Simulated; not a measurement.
# GaP (F-43m): P_Ga, q = +1, part 2 of 2

Aim: the structure, spin and electronic states of P_Ga in GaP (F-43m) with charge +1. The model is a cell of 54 host atoms with 1 Ga taken out and 1 P put in.

Plane-wave PAW DFT, r2SCAN and HSE06; relaxation and single points of a defect supercell at fixed charge in a uniform background.

So far. Step 3 (Levels and charges at this geometry): The largest moments in the atoms' spheres: P47 0.13, P40 0.09, P28 0.09, P24 0.09, P22 0.05, P2 0.01 μB.

**3. Levels and charges at this geometry (continued)**

Level of this step: plane-wave PAW DFT, r2SCAN; single point of a supercell at fixed charge in a uniform background; PAW set soft_1.

Isotropic hyperfine couplings from the contact spin densities (Fermi contact term with core polarisation, no dipolar part), the largest:

```csv
atom,isotope,distance from the centre (Å),contact spin density (e/Å³),A (MHz)
P47,31P,0.02,11.3,3043.2
P40,31P,2.35,1.40,374.9
P28,31P,2.36,1.38,371.6
P24,31P,2.36,1.38,371.5
P22,31P,2.29,0.554,148.6
P2,31P,5.94,0.325,87.1
P16,31P,5.94,0.324,87.1
P32,31P,5.94,0.324,86.9
Ga25,69Ga,3.88,0.330,52.7
Ga35,69Ga,3.88,0.330,52.5
```

**4. Single point on the relaxed structure, HSE06**

Exact exchange opens the gap and lessens the self-interaction that spreads bound carriers; this run is a single point, since a relaxation would cost many times more. This run also reports how far each state near the gap is spread, and the spin density at the nuclei.

Contents of qp1_M1.hybm/input.yaml:

```yaml
crystal:
  checkpoint: "../qp1_M1.relax.run"
  host: checkpoint
total_charge: 1
basis:
  ecutwfc: 420
  xc_grid: 2
hamiltonian:
  xc: hse06
  pseudopotentials: { kind: paw, paw: { folder: soft_1 } }
kpoints:
  mp_grid: { grid: [2, 2, 2], shift: [0.5, 0.5, 0.5] }
magnetization:
  spin_polarized: true
  initial_magnetization: 1
  spin_locking: { lock_magnetization: hard }
scf:
  occupations: { method: fixed }
  max_iter: 80
output:
  forces: true
  charged_corrections:
    epsilon: 10.68
    static_epsilon: 12.72
    defect_position: [0.666667, 0.333333, 0.666667]
  eigenvalues: true
  eigenstates: { localisation: true }
  efg: {}
checkpoint:
  write: "../qp1_M1.hybm.run"
  compress: false
  write_wavefunctions: false
  write_every: 100000
```

Run with:

```bash
dft run input.yaml --threads 32 --pin off --max-ram 84787MiB --backend cuda --events-out ev --progress --plain --runs-dir out --max-vram 78GiB
```

Numbers of over 12 decimals in the logs are rounded to 6 here.

The log of the run:

```text
[...]
davidson cushion auto → on  (no smearing: the cushion is to keep the highest requested band from converging to the state above it; pin scf.eigensolver.cushion to override)
[...]
Crystal: 54 atoms, lattice volume = 1093.658 Å³
Basis set: ecut = 420 eV, 21331 PW (Γ), exchange–correlation on 160×160×160 points (8 copies of the dense FFT grid, shifted against one another)
Bands: 293, of which v1, the nominal top of the filled ones, is band 239 counted from 1 (238 counted from 0)
Symmetry: 1 space group operations
[...]
k-points: 4 of 8 (time reversal used)
[...]
Starting moments: Σ|m| = 1 μB on 54 of 54 sites
[...]
iter 1 solved again at ethr=5.22e-3 eV; its pass at ethr=1.00e-1 eV (dr2=2.49e1 eV) is discarded
[...]
Magnetization: 1.0000 μB (239.0000 up, 238.0000 down)
Absolute magnetization: 1.1180 μB (∫|ρ↑−ρ↓|, with the PAW one-centre terms)
[...]
Per-site moments (μB) at R_I (Å): [(5.72502883327399e-5, 0.971667), (0.010412, 0.973118), (6.651241373814772e-5, 0.971420), [... 6 left out ...]
Free energy (F): -119574.059135 eV
Frozen-core exchange: fock
[...]
Internal energy: -119574.059135 eV  (E = F + TS)
E sigma→0 (E₀):  -119574.059135 eV
Fermi energy:    7.881255 (↑ 7.881255, ↓ 6.449325) eV
[...]
--- Forces (eV/Å), atoms counted from 1 ---
  atom   1  Ga     0.00256303     0.00132368     0.00096570
  atom   2  P     -0.00044470    -0.00011517    -0.00057458
  [... 4 atoms left out ...]
  [... 48 more lines of this table ...]
  max |Σ_I F_I| component: 1.00e-4 eV/Å
[...]
E_corr1          = +0.188986  (monopole, q²α_M/2εL)
[...]
--- Band table (eV; the first three rows and the last of 8) ---
[...]
```

Elapsed: 44 s, on 1 × NVIDIA GB200 with 32 threads of Arm Neoverse V2, shared host; peak memory 5.1 GiB; 5.6 min of CPU time.

Reading the cycles: dr2 is the Hartree energy of the density residual (eV), the measure of convergence; HF is the Harris–Foulkes estimate of the energy, which meets the free energy F at convergence.

Under HSE06 at a 2×2×2 shifted mesh the largest force component on this structure is 0.07 eV/Å.

Under HSE06 at the first k-point of a 2×2×2 shifted mesh, the highest filled state is spin up, spread over 11 of 54 atoms, and the lowest empty one, 0.69 eV above it, is spin down, spread over 12 of 54 atoms.

The largest moments in the atoms' spheres: P47 0.12, P40 0.09, P28 0.09, P24 0.09, P22 0.05, P2 0.01 μB.

Contact couplings A = (2/3) μ0 ge μB gN μN ρs / (2S h), for each element's most abundant magnetic isotope:

| atom | isotope | distance from the centre (Å) | contact spin density (e/Å³) | A (MHz) |
| --- | --- | --- | --- | --- |
| P47 | 31P | 0.02 | 12.1 | 3234.9 |
| P40 | 31P | 2.35 | 1.24 | 333.7 |
| P28 | 31P | 2.36 | 1.23 | 330.4 |
| P24 | 31P | 2.36 | 1.23 | 330.3 |
| P22 | 31P | 2.29 | 0.496 | 133.2 |

From the caveats of place-levels on the HSE06 run of this state at a 2×2×2 shifted mesh, each cut to its opening words:

- charge +1 (1 μB): how wide its charge is, is not read beside other atoms or cores, and a band state would take no correction
- charge +1 (1 μB): its alignment with the host at atomic sites is doubtful: the mean over the far sites moves by -0.0710 eV from their farther parts to their nearer, more than [...]
- charge +1 (1 μB): flagged: stability check not made

**5. Outcome**

- charge: +1
- total moment: 1.00 μB, locked in the input
- energy gained in the first finished relaxation of this state as set up: 0.86 eV, from the randomly displaced start
- largest displacement from the ideal sites (r2SCAN): 0.07 Å
- neighbours of P47 (r2SCAN): P 2.31, P 2.35, P 2.35, P 2.35, Ga 3.85, Ga 3.85, Ga 3.85, Ga 3.87, Ga 3.87, Ga 3.87, Ga 3.88, Ga 3.88, Ga 3.88, Ga 3.88 Å
- correction by place-levels, image charge and alignment (HSE06): 0.13 eV
- move of P47 off its site: 0.02 Å
- states at the filling edge (r2SCAN, 2×2×2 shifted mesh): highest filled above lowest empty
- largest moment in an atom's sphere (r2SCAN, 2×2×2 shifted mesh): 0.13 μB on P47, 0.0 Å from the centre
- highest filled state at the first k-point (HSE06, 2×2×2 shifted mesh): spin up, spread over 11 of 54 atoms
- lowest empty state at the first k-point (HSE06, 2×2×2 shifted mesh): 0.69 eV above it, spin down, spread over 12 of 54 atoms
- largest moment in an atom's sphere (HSE06, 2×2×2 shifted mesh): 0.12 μB on P47, 0.0 Å from the centre
- largest contact hyperfine coupling (HSE06, 2×2×2 shifted mesh): 3235 MHz (31P, P47)

**Reading.** At charge +1 the cell relaxes by 0.86 eV from its start (a figure that depends in part on that start) in its first finished relaxation; after the last one (r2SCAN) atoms stand up to 0.07 Å from the ideal sites; at the first k-point (HSE06, 2×2×2 shifted mesh) the highest filled state is spread over 11 of 54 atoms and the lowest empty one lies 0.69 eV above it. place-levels (HSE06) holds charge +1 at 1 μB, and puts (+2/+1) at 1.02 eV and (+1/0) at 1.40 eV above the valence top, with a gap of 2.29 eV. The energy fell by 0.857 eV from the randomly displaced start; against the sites as typed, P22 ends farthest off, by 0.07 Å, once the mean shift is taken out. Under r2SCAN at a 2×2×2 shifted mesh, the highest filled level lies above the lowest empty one, over k-points or spin channels, which fixed occupations don't describe. What this leaves open (r2SCAN results): r2SCAN makes the gap too small and tends to spread out bound carriers.

[Logs are printed without paths, hosts, clocks, repeated set-up lines and the standing remarks that a program may print on its own settings, such as how far it seeks lower states.]

[Hosts, paths, dates, database ids (printed as entryN), source tags and the programs' standing remarks are cut or masked in the printed files.]

[A defect's name tells the site on which it was built; relaxed atoms can leave that site.]

[For some hosts the program warned that the k-mesh of the response run may be too coarse for force constants and the static dielectric constant; such warnings are not shown here.]
